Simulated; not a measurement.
# Liquid Al2O3 at 2400 K (135 atoms): cheaper and dearer calculations compared

Aim: see how far forces, energy, pressure and gap of liquid Al2O3 at 2400 K (135 atoms) move when the settings change, and what each change costs. A setting counts as converged where the r.m.s. difference of forces stays under 1 % of the r.m.s. force.

Program: an electronic-structure code. Level of theory: Kohn-Sham DFT, PBE, PAW (set soft_2), plane waves. Results are calculated unless marked as measured.

## 1. Starting point

The cell holds 135 atoms: 54 Al and 81 O. Its edges and angles: a = 11.608 Å, b = 11.608 Å, c = 11.608 Å, α = 90.0°, β = 90.0°, γ = 90.0°. 135 atoms (54 Al, 81 O) placed at random at 2.92 g/cm³, melted at 4500 K for 20 ps at fixed volume with the Morse and Coulomb pair potential with partial charges (Pedone, Malavasi, Menziani, Cormack and Segre, J. Phys. Chem. B 110, 11780 (2006)). Snapshot at the end of a hold of 20 ps at 2400 K and fixed volume. The starting density is a measured one.

Limits known from the start: The network of bonds at the start is that of the classical potential that made the cell, and needn't be the one that DFT or experiment would give. Only the Γ point is sampled in the main run, in a cell whose shortest periodic width is 12 Å.

## 2. Plane-wave single point

This run is the reference for what follows, at a cutoff of 420 eV.

File input.yaml:

```yaml
crystal:
  lattice:
    - [11.6084, 0.0, 0.0]
    - [0.0, 11.6084, 0.0]
    - [0.0, 0.0, 11.6084]
  atoms:
    - { symbol: Al, position: [0.49206, 0.73836, 0.64875] }
    - { symbol: Al, position: [0.50308, 0.66782, 0.42222] }
    - { symbol: Al, position: [0.18017, 0.24431, 0.33566] }
    - { symbol: Al, position: [0.51847, 0.85022, 0.26179] }
    - { symbol: Al, position: [0.78477, 0.8803, 0.24176] }
    - { symbol: Al, position: [0.53637, 0.04576, 0.46982] }
    - { symbol: Al, position: [0.92405, 0.00051, 0.92866] }
    - { symbol: Al, position: [0.06626, 0.05125, 0.40239] }
    - { symbol: Al, position: [0.86837, 0.63555, 0.4298] }
    - { symbol: Al, position: [0.50258, 0.57018, 0.19068] }
    - { symbol: Al, position: [0.39664, 0.31637, 0.1597] }
    - { symbol: Al, position: [0.75268, 0.97381, 0.71822] }
    - { symbol: Al, position: [0.85744, 0.66446, 0.11195] }
    - { symbol: Al, position: [0.51606, 0.30245, 0.51145] }
    - { symbol: Al, position: [0.35058, 0.27039, 0.84132] }
    - { symbol: Al, position: [0.06139, 0.87266, 0.16046] }
    - { symbol: Al, position: [0.50646, 0.95869, 0.84195] }
    - { symbol: Al, position: [0.70969, 0.0543, 0.05157] }
    - { symbol: Al, position: [0.44541, 0.45367, 0.94246] }
    - { symbol: Al, position: [0.19617, 0.4624, 0.80473] }
    - { symbol: Al, position: [0.07722, 0.25585, 0.84034] }
    - { symbol: Al, position: [0.08591, 0.76918, 0.94274] }
    - { symbol: Al, position: [0.71951, 0.479, 0.85044] }
    - { symbol: Al, position: [0.34817, 0.79868, 0.11356] }
    - { symbol: Al, position: [0.69038, 0.82977, 0.48738] }
    - { symbol: Al, position: [0.76471, 0.34148, 0.41898] }
    - { symbol: Al, position: [0.4459, 0.70461, 0.87512] }
    - { symbol: Al, position: [0.00981, 0.78725, 0.53979] }
    - { symbol: Al, position: [0.15, 0.59445, 0.53307] }
    - { symbol: Al, position: [0.3407, 0.44696, 0.35996] }
    - { symbol: Al, position: [0.28172, 0.8242, 0.47893] }
    - { symbol: Al, position: [0.80178, 0.07009, 0.40816] }
    [... 97 atom lines left out ...]
    - { symbol: O, position: [0.29236, 0.50158, 0.92155] }
    - { symbol: O, position: [0.13588, 0.96431, 0.23005] }
    - { symbol: O, position: [0.5049, 0.07875, 0.97658] }
    - { symbol: O, position: [0.36081, 0.94207, 0.15676] }
    - { symbol: O, position: [0.59609, 0.75972, 0.38715] }
    - { symbol: O, position: [0.06503, 0.94844, 0.98198] }
kpoints:
  mp_grid: { grid: [1, 1, 1] }
hamiltonian:
  xc: pbe
scf:
  occupations: { method: fermi_dirac, width: 0.207 }
output:
  forces: true
  stress: true
  populations: true
  dos:
    method: { smearing: { sigma: 0.15 } }
    de: 0.1
    projected: { site_lists: { Al: [Al], O: [O] } }
  eigenvalues: true
  write_density: true
  write_potential: true
  volumetric_format: npy
```

Launch:

```
$ dft run input.yaml --threads 8 --pin off --max-ram 15872MiB --backend cpu --events-out ev --progress --plain --runs-dir out
```

Numbers of over 12 decimals in the logs are rounded to 6 here.

What it wrote:

```text
band count auto-derived: 478 (N_el = 648.0; filled up to band 324; 459 by the electrons, moments and atoms)
Engine: dft, x86_64-unknown-linux-gnu
Pseudopotentials: kind: paw
Pseudopotential: Al, paw, valence charge 3, recommended cutoff 420 eV (normal), Al.paw
Pseudopotential: O, paw, valence charge 6, recommended cutoff 420 eV (normal), O.paw
[... 5 lines on functional and potentials left out ...]
Crystal: 135 atoms, lattice volume = 1564.289 Å³
Basis set: ecut = 420 eV, 30647 PW (Γ), exchange–correlation on 160×160×160 points (8 copies of the dense FFT grid, shifted against one another)
Bands: 478, of which v1, the nominal top of the filled ones, is band 324 counted from 1 (323 counted from 0)
Symmetry: 1 space group operations
Space group: P1 (ITA 1), of the structure as read, at distance tolerance 1.2e-4 Å
k-points: 1
[... 5 lines on functional and potentials left out ...]
Initial density: superposition of atomic densities (neutral atoms: chi_scale 0, normalization atom), corrected by the library's trained network
Initial wavefunctions: pseudopotential atomic-orbital guess
Functional: x = pbe(κ = 0.804, μ = 0.219515), c = pbe(β = 0.066725)
SCF iter   1: F=—  HF=-75106.705111 eV  |F-HF|=—  |Δ(HF+E_count)|=         —  Δρ=3.39e-3  dr2=2.53e-1  ethr=1.77e-3  ⟨swp⟩=5.0  Hψ=2020  notcnv=0  defer=73
preconditioner: auto → Resta (q_TF=auto, 2.356 Å⁻¹)  ε∞=3.5  [insulator: Δε(μ)=1.323 eV  Ē_g=15.019 eV  σ=0.207 eV  W_gap=0.92  n_scr=340 (ndim 8)  ℏωp=23.9 eV  f_vac=0.045  D(μ)=0.83/eV (n_scr^D=0)  ε∞_Penn≈3.5]
SCF iter   2: F=—  HF=-75106.678266 eV  |F-HF|=—  |Δ(HF+E_count)|=   2.68e-2  Δρ=1.88e-3  dr2=6.03e-2  ethr=3.90e-5  ⟨swp⟩=3.0  Hψ=822  notcnv=0  defer=73
SCF iter   3: F=—  HF=-75106.680049 eV  |F-HF|=—  |Δ(HF+E_count)|=   1.78e-3  Δρ=9.24e-4  dr2=1.94e-2  ethr=9.30e-6  ⟨swp⟩=2.0  Hψ=637  notcnv=0  defer=73
SCF iter   4: F=—  HF=-75106.679178 eV  |F-HF|=—  |Δ(HF+E_count)|=   8.71e-4  Δρ=3.40e-4  dr2=1.91e-3  ethr=3.00e-6  ⟨swp⟩=2.0  Hψ=633  notcnv=0  defer=73
SCF iter   5: F=—  HF=-75106.679326 eV  |F-HF|=—  |Δ(HF+E_count)|=   1.48e-4  Δρ=2.03e-4  dr2=6.84e-4  ethr=2.95e-7  ⟨swp⟩=2.0  Hψ=646  notcnv=0  defer=73
SCF iter   6: F=—  HF=-75106.679413 eV  |F-HF|=—  |Δ(HF+E_count)|=   8.70e-5  Δρ=6.98e-5  dr2=7.99e-5  ethr=1.06e-7  ⟨swp⟩=2.0  Hψ=645  notcnv=0  defer=73
SCF iter   7: F=—  HF=-75106.680091 eV  |F-HF|=—  |Δ(HF+E_count)|=   6.78e-4  Δρ=2.90e-5  dr2=1.49e-5  ethr=1.23e-8  ⟨swp⟩=2.0  Hψ=802  notcnv=0  defer=73
SCF iter   8: F=—  HF=-75106.680101 eV  |F-HF|=—  |Δ(HF+E_count)|=   1.00e-5  Δρ=1.24e-5  dr2=2.81e-6  ethr=2.29e-9  ⟨swp⟩=2.0  Hψ=640  notcnv=0  defer=73
SCF iter   9: F=—  HF=-75106.680103 eV  |F-HF|=—  |Δ(HF+E_count)|=   2.30e-6  Δρ=8.10e-6  dr2=9.60e-7  ethr=4.33e-10  ⟨swp⟩=2.0  Hψ=711  notcnv=0  defer=73
SCF iter  10: F=-75106.680104 eV  HF=-75106.680104 eV  |F-HF|=4.97e-8  |Δ(HF+E_count)|=   1.02e-7  Δρ=2.10e-6  dr2=7.19e-8  ethr=1.54e-11  ⟨swp⟩=19.0  Hψ=4078  notcnv=0
SCF 1 converged in 10 iterations: F = -75106.680104 eV  dr2 = 7.19e-8
  greatest PAW one-centre occupation: 0.874 electrons in one spin orbital (limit 2), on the O atom at site 119 (counted from 0), in its partial waves of l = 0
SCF converged after 10 iterations
Free energy (F): -75106.680104 eV
Harris-Foulkes:  -75106.680104 eV  (|F-HF|=4.97e-8)
Internal energy: -75106.484649 eV  (E = F + TS)
E sigma→0 (E₀):  -75106.582376 eV
Entropy (-TS):   -0.195455 eV (-1.448 meV/atom)
Fermi energy:    6.407264 eV
--- Per-component energies (eV) ---
  E_band       = -1234.743688
  E_kinetic    = 15789.740555
  E_local      = -36531.297491  (includes V_loc(G=0)·N_el)
  E_nonlocal   = 4432.809201
  E_hartree    = 13762.315766
  E_xc         = -8204.716991
  E_vxc        = -9296.433111  (∫ρ·V_xc dr)
  E_paw        = -38100.063167  (= ΣΔE_a)
  E_vpaw       = -3154.387730  (= ΣTr[D̂ρ^β])
  E_aug_tail   = 0.203258  (compensation charges beyond the density's cutoff)
  E_ewald      = -26255.475780
  E_smearing   = -0.195455  (= −TS)
  E_closure    = 0.000000  (closes the sum)
  Σ components = -75106.680104   (vs F -75106.680104, Δ=0.00e0)
--- Forces (eV/Å), atoms counted from 1 ---
  atom   1  Al     0.42345812     1.02167443    -4.47272367
  atom   2  Al    -2.37322520    -5.45550437     0.78679887
  atom   3  Al     3.36959178    -0.14307714     0.67479115
  atom   4  Al     1.02419948     2.55996533     4.15875503
  atom   5  Al     1.12617914    -0.10560273     2.04832487
  atom   6  Al     2.66346597     2.72733563     3.13843926
  atom   7  Al     5.17527714    -3.07724678     7.67993047
  atom   8  Al    -1.45212873    -2.73651182    -0.59834492
  atom   9  Al     2.11891337     1.92904480    -1.45080582
  atom  10  Al    -1.76977597     2.00653674     2.37289592
  atom  11  Al    -0.24059533    -0.65246384    -2.15074524
  atom  12  Al    -0.91969547     0.12287574     1.54142047
  atom  13  Al    -0.51041004     1.85556735    -2.55795103
  atom  14  Al    -1.23936823    -2.99563713    -0.52791279
[...]
atom 134  O      2.06895076     4.65557696    -1.75817300
  atom 135  O      0.95489758     1.60252074     0.01914475
  max |Σ_I F_I| component: 1.16e-4 eV/Å
--- Stress (GPa, compression-positive) ---
        9.739203       0.692377       0.921901
        0.692373       5.849491       1.759927
        0.921888       1.759922       6.557037
  P = ⅓ Tr σ = 7.3819 GPa (73.819 kbar)
--- Band table (eV) ---
  k-point 0: bands = ["-15.7513", "-15.1316", "-14.8192", "-14.7561", [... 462 levels ...], "16.0016", "16.0217", "16.1161", "16.1490", "16.1887", "16.2100", "16.2304", "16.2472", "16.2860", "16.3244", "16.3687", "16.4007"]
--- Löwdin populations: 135 sites ---
  site symbol       q [e]
     0     Al      1.6309
     1     Al      1.6106
     2     Al      1.6312
[...]
134      O      6.7803
  spilling = 0.008763 (of n_electrons = 648.000000)
```

Wall time 11 s (8 threads of Intel Xeon Platinum 8488C (Sapphire Rapids), shared host); peak memory 2.3 GiB; 77 s of CPU time.

The run gave:

```yaml
free_energy: -75106.6801 eV
free_energy_per_atom: -556.3458 eV/atom
scf_cycles: 10
pressure: 7.382 GPa
r_m_s_force_component: 2.475 eV/Å
longest_force: 10.86 eV/Å
fermi_energy: 6.407 eV
spacing_of_highest_filled_and_lowest_empty_level: 1.273 eV
levels_partly_filled_by_over_2_per_cent: 2
spilling_of_the_projection: 0.008763
```

The r.m.s. force component of 2.5 eV/Å and the pressure of 7.4 GPa set the scale for the differences below.

## 3. Cutoff 600 eV

The basis is enlarged, to see how much basis error the reference still holds. It goes from 420 to 600 eV.

input.yaml, the sections that differ from step 2:

```yaml
output:
  forces: true
  stress: true
  populations: intrinsic
  dos:
    method: { smearing: { sigma: 0.08 } }
    de: 0.1
    projected: { site_lists: { Al: [Al], O: [O] } }
  eigenvalues: true
basis:
  ecutwfc: "600 eV"
# crystal, kpoints, hamiltonian, scf: as in step 2
```

What it wrote:

```text
[...]
Crystal: 135 atoms, lattice volume = 1564.289 Å³
Basis set: ecut = 600 eV, 52179 PW (Γ), exchange–correlation on 192×192×192 points (8 copies of the dense FFT grid, shifted against one another)
Bands: 478, of which v1, the nominal top of the filled ones, is band 324 counted from 1 (323 counted from 0)
Symmetry: 1 space group operations
[...]
k-points: 1
[...]
SCF iter   1: F=—  HF=-75107.178832 eV  |F-HF|=—  |Δ(HF+E_count)|=         —  Δρ=3.50e-3  dr2=2.56e-1  ethr=1.77e-3  ⟨swp⟩=5.0  Hψ=2032  notcnv=0  defer=73
[...]
SCF iter   9: F=—  HF=-75107.147296 eV  |F-HF|=—  |Δ(HF+E_count)|=   2.02e-6  Δρ=7.60e-6  dr2=8.71e-7  ethr=4.51e-10  ⟨swp⟩=2.0  Hψ=647  notcnv=0  defer=73
SCF iter  10: F=-75107.147297 eV  HF=-75107.147296 eV  |F-HF|=4.43e-8  |Δ(HF+E_count)|=   1.74e-7  Δρ=2.02e-6  dr2=6.98e-8  ethr=1.54e-11  ⟨swp⟩=16.0  Hψ=2866  notcnv=0
SCF 1 converged in 10 iterations: F = -75107.147297 eV  dr2 = 6.98e-8
[...]
SCF converged after 10 iterations
Free energy (F): -75107.147297 eV
[...]
Internal energy: -75106.952010 eV  (E = F + TS)
E sigma→0 (E₀):  -75107.049653 eV
Entropy (-TS):   -0.195286 eV (-1.447 meV/atom)
Fermi energy:    6.407691 eV
[...]
Σ components = -75107.147297   (vs F -75107.147297, Δ=0.00e0)
--- Forces (eV/Å), atoms counted from 1 ---
  atom   1  Al     0.42323366     1.02162937    -4.47244868
  atom   2  Al    -2.37296857    -5.45634519     0.78660078
  atom   3  Al     3.37042507    -0.14354576     0.67483385
  atom   4  Al     1.02340843     2.56022304     4.15939781
[...]
atom 135  O      0.95440245     1.60537041     0.01863085
  max |Σ_I F_I| component: 7.71e-5 eV/Å
--- Stress (GPa, compression-positive) ---
        9.745566       0.692314       0.921780
        0.692310       5.855164       1.759153
        0.921767       1.759149       6.562390
  P = ⅓ Tr σ = 7.3877 GPa (73.877 kbar)
--- Band table (eV) ---
[...]
--- intrinsic populations: 135 sites ---
  site symbol       q [e]
     0     Al      1.6397
     1     Al      1.6186
     2     Al      1.6403
[...]
134      O      6.8436
  spilling = 0.000000 (of n_electrons = 648.000000)
```

It took 16 s on 8 threads; peak memory 3.6 GiB; 2 min of CPU time.

Forces differ from the reference by 0.77 meV/Å r.m.s., 0.031 % of their size, well within a tolerance of 1 %; the energy by -3.5 meV/atom. It took 16 s and 10 cycles; the reference's time can't be set against it, since the two runs asked for unlike analyses.

## 4. Cutoff 500 eV

A higher cutoff tests whether the basis of the reference is converged. It goes from 420 to 500 eV.

Edit input.yaml of step 3 so:

```diff
@@ -16,3 +16,3 @@
   stress: true
-  populations: intrinsic
+  populations: true
   dos:
@@ -23,2 +23,2 @@
 basis:
-  ecutwfc: "600 eV"
+  ecutwfc: "500 eV"
```

What it wrote:

```text
[...]
Crystal: 135 atoms, lattice volume = 1564.289 Å³
Basis set: ecut = 500 eV, 39607 PW (Γ), exchange–correlation on 180×180×180 points (8 copies of the dense FFT grid, shifted against one another)
Bands: 478, of which v1, the nominal top of the filled ones, is band 324 counted from 1 (323 counted from 0)
Symmetry: 1 space group operations
[...]
k-points: 1
[...]
SCF iter   1: F=—  HF=-75107.120647 eV  |F-HF|=—  |Δ(HF+E_count)|=         —  Δρ=3.55e-3  dr2=2.56e-1  ethr=1.77e-3  ⟨swp⟩=5.0  Hψ=2032  notcnv=0  defer=73
[...]
SCF iter   9: F=—  HF=-75107.092423 eV  |F-HF|=—  |Δ(HF+E_count)|=   1.98e-6  Δρ=7.72e-6  dr2=8.89e-7  ethr=4.68e-10  ⟨swp⟩=2.0  Hψ=647  notcnv=0  defer=73
SCF iter  10: F=-75107.092423 eV  HF=-75107.092423 eV  |F-HF|=3.98e-8  |Δ(HF+E_count)|=   1.97e-7  Δρ=2.04e-6  dr2=7.01e-8  ethr=1.54e-11  ⟨swp⟩=15.0  Hψ=2843  notcnv=0
SCF 1 converged in 10 iterations: F = -75107.092423 eV  dr2 = 7.01e-8
[...]
SCF converged after 10 iterations
Free energy (F): -75107.092423 eV
[...]
Internal energy: -75106.897169 eV  (E = F + TS)
E sigma→0 (E₀):  -75106.994796 eV
Entropy (-TS):   -0.195254 eV (-1.446 meV/atom)
Fermi energy:    6.407962 eV
[...]
Σ components = -75107.092423   (vs F -75107.092423, Δ=0.00e0)
--- Forces (eV/Å), atoms counted from 1 ---
  atom   1  Al     0.42322407     1.02146888    -4.47233304
  atom   2  Al    -2.37320733    -5.45665865     0.78667885
  atom   3  Al     3.37070137    -0.14371771     0.67462732
  atom   4  Al     1.02316829     2.56067706     4.15971688
[...]
atom 135  O      0.95523613     1.60505420     0.01899091
  max |Σ_I F_I| component: 9.26e-5 eV/Å
--- Stress (GPa, compression-positive) ---
        9.755768       0.692431       0.921993
        0.692427       5.863764       1.759414
        0.921979       1.759409       6.571262
  P = ⅓ Tr σ = 7.3969 GPa (73.969 kbar)
--- Band table (eV) ---
[...]
--- Löwdin populations: 135 sites ---
  site symbol       q [e]
     0     Al      1.6317
     1     Al      1.6115
     2     Al      1.6321
[...]
134      O      6.7793
  spilling = 0.008821 (of n_electrons = 648.000000)
```

The job ended after 12 s (8 threads; peak memory 2.9 GiB).

Forces differ from the reference by 0.88 meV/Å r.m.s., 0.035 % of their size, well within a tolerance of 1 %; the energy by -3.1 meV/atom.

## 5. Dispersion D3(BJ)

Semilocal functionals miss long-range dispersion, so a term for it is added. Such a term doesn't depend on the density, so the levels stay.

This step: Kohn-Sham DFT, PBE+D3(BJ), PAW (set soft_2), plane waves.

input.yaml, the sections that differ from step 4:

```yaml
hamiltonian:
  xc: pbe
  dispersion: d3bj
output:
  forces: true
  stress: true
  populations: true
  dos:
    method: { smearing: { sigma: 0.1 } }
    de: 0.1
    projected: { site_lists: { Al: [Al], O: [O] } }
  eigenvalues: true
# crystal, kpoints, scf: as in step 4
# basis: removed
```

What it wrote:

```text
[...]
Crystal: 135 atoms, lattice volume = 1564.289 Å³
Basis set: ecut = 420 eV, 30647 PW (Γ), exchange–correlation on 160×160×160 points (8 copies of the dense FFT grid, shifted against one another)
Bands: 478, of which v1, the nominal top of the filled ones, is band 324 counted from 1 (323 counted from 0)
Symmetry: 1 space group operations
[...]
k-points: 1
[...]
SCF iter   1: F=—  HF=-75129.962023 eV  |F-HF|=—  |Δ(HF+E_count)|=         —  Δρ=3.39e-3  dr2=2.53e-1  ethr=1.77e-3  ⟨swp⟩=5.0  Hψ=2020  notcnv=0  defer=73
[...]
SCF iter   9: F=—  HF=-75129.937015 eV  |F-HF|=—  |Δ(HF+E_count)|=   2.30e-6  Δρ=8.10e-6  dr2=9.60e-7  ethr=4.33e-10  ⟨swp⟩=2.0  Hψ=711  notcnv=0  defer=73
SCF iter  10: F=-75129.937015 eV  HF=-75129.937015 eV  |F-HF|=4.98e-8  |Δ(HF+E_count)|=   1.02e-7  Δρ=2.10e-6  dr2=7.19e-8  ethr=1.54e-11  ⟨swp⟩=15.0  Hψ=2831  notcnv=0
SCF 1 converged in 10 iterations: F = -75129.937015 eV  dr2 = 7.19e-8
[...]
SCF converged after 10 iterations
Free energy (F): -75129.937015 eV
[...]
Internal energy: -75129.741560 eV  (E = F + TS)
E sigma→0 (E₀):  -75129.839288 eV
Entropy (-TS):   -0.195455 eV (-1.448 meV/atom)
Fermi energy:    6.407264 eV
[...]
Σ components = -75129.937015   (vs F -75129.937015, Δ=0.00e0)
--- Forces (eV/Å), atoms counted from 1 ---
  atom   1  Al     0.42601352     1.01914313    -4.47741967
  atom   2  Al    -2.37552677    -5.45731717     0.78200854
  atom   3  Al     3.37397451    -0.14317908     0.67875373
  atom   4  Al     1.03009556     2.55759187     4.14903138
[...]
atom 135  O      0.95423988     1.60432781     0.01840980
  max |Σ_I F_I| component: 1.17e-4 eV/Å
--- Stress (GPa, compression-positive) ---
        7.260894       0.689331       0.924154
        0.689328       3.376701       1.757896
        0.924141       1.757891       4.091098
  P = ⅓ Tr σ = 4.9096 GPa (49.096 kbar)
--- Band table (eV) ---
[...]
--- Löwdin populations: 135 sites ---
  site symbol       q [e]
     0     Al      1.6309
     1     Al      1.6106
     2     Al      1.6312
[...]
134      O      6.7803
  spilling = 0.008763 (of n_electrons = 648.000000)
```

Wall time 9.9 s (8 threads); peak memory 2.3 GiB.

Forces differ from the reference by 4.7 meV/Å r.m.s., 0.19 % of their size; the pressure by -2.5 GPa.

(Part 1 of 3 ends here.)

[Logs are printed without paths, hosts, clocks, repeated set-up lines and the standing remarks that a program may print on its own settings, such as how far it seeks lower states.]

[Hosts, paths, dates, database ids (printed as entryN), source tags and the programs' standing remarks are cut or masked in the printed files.]
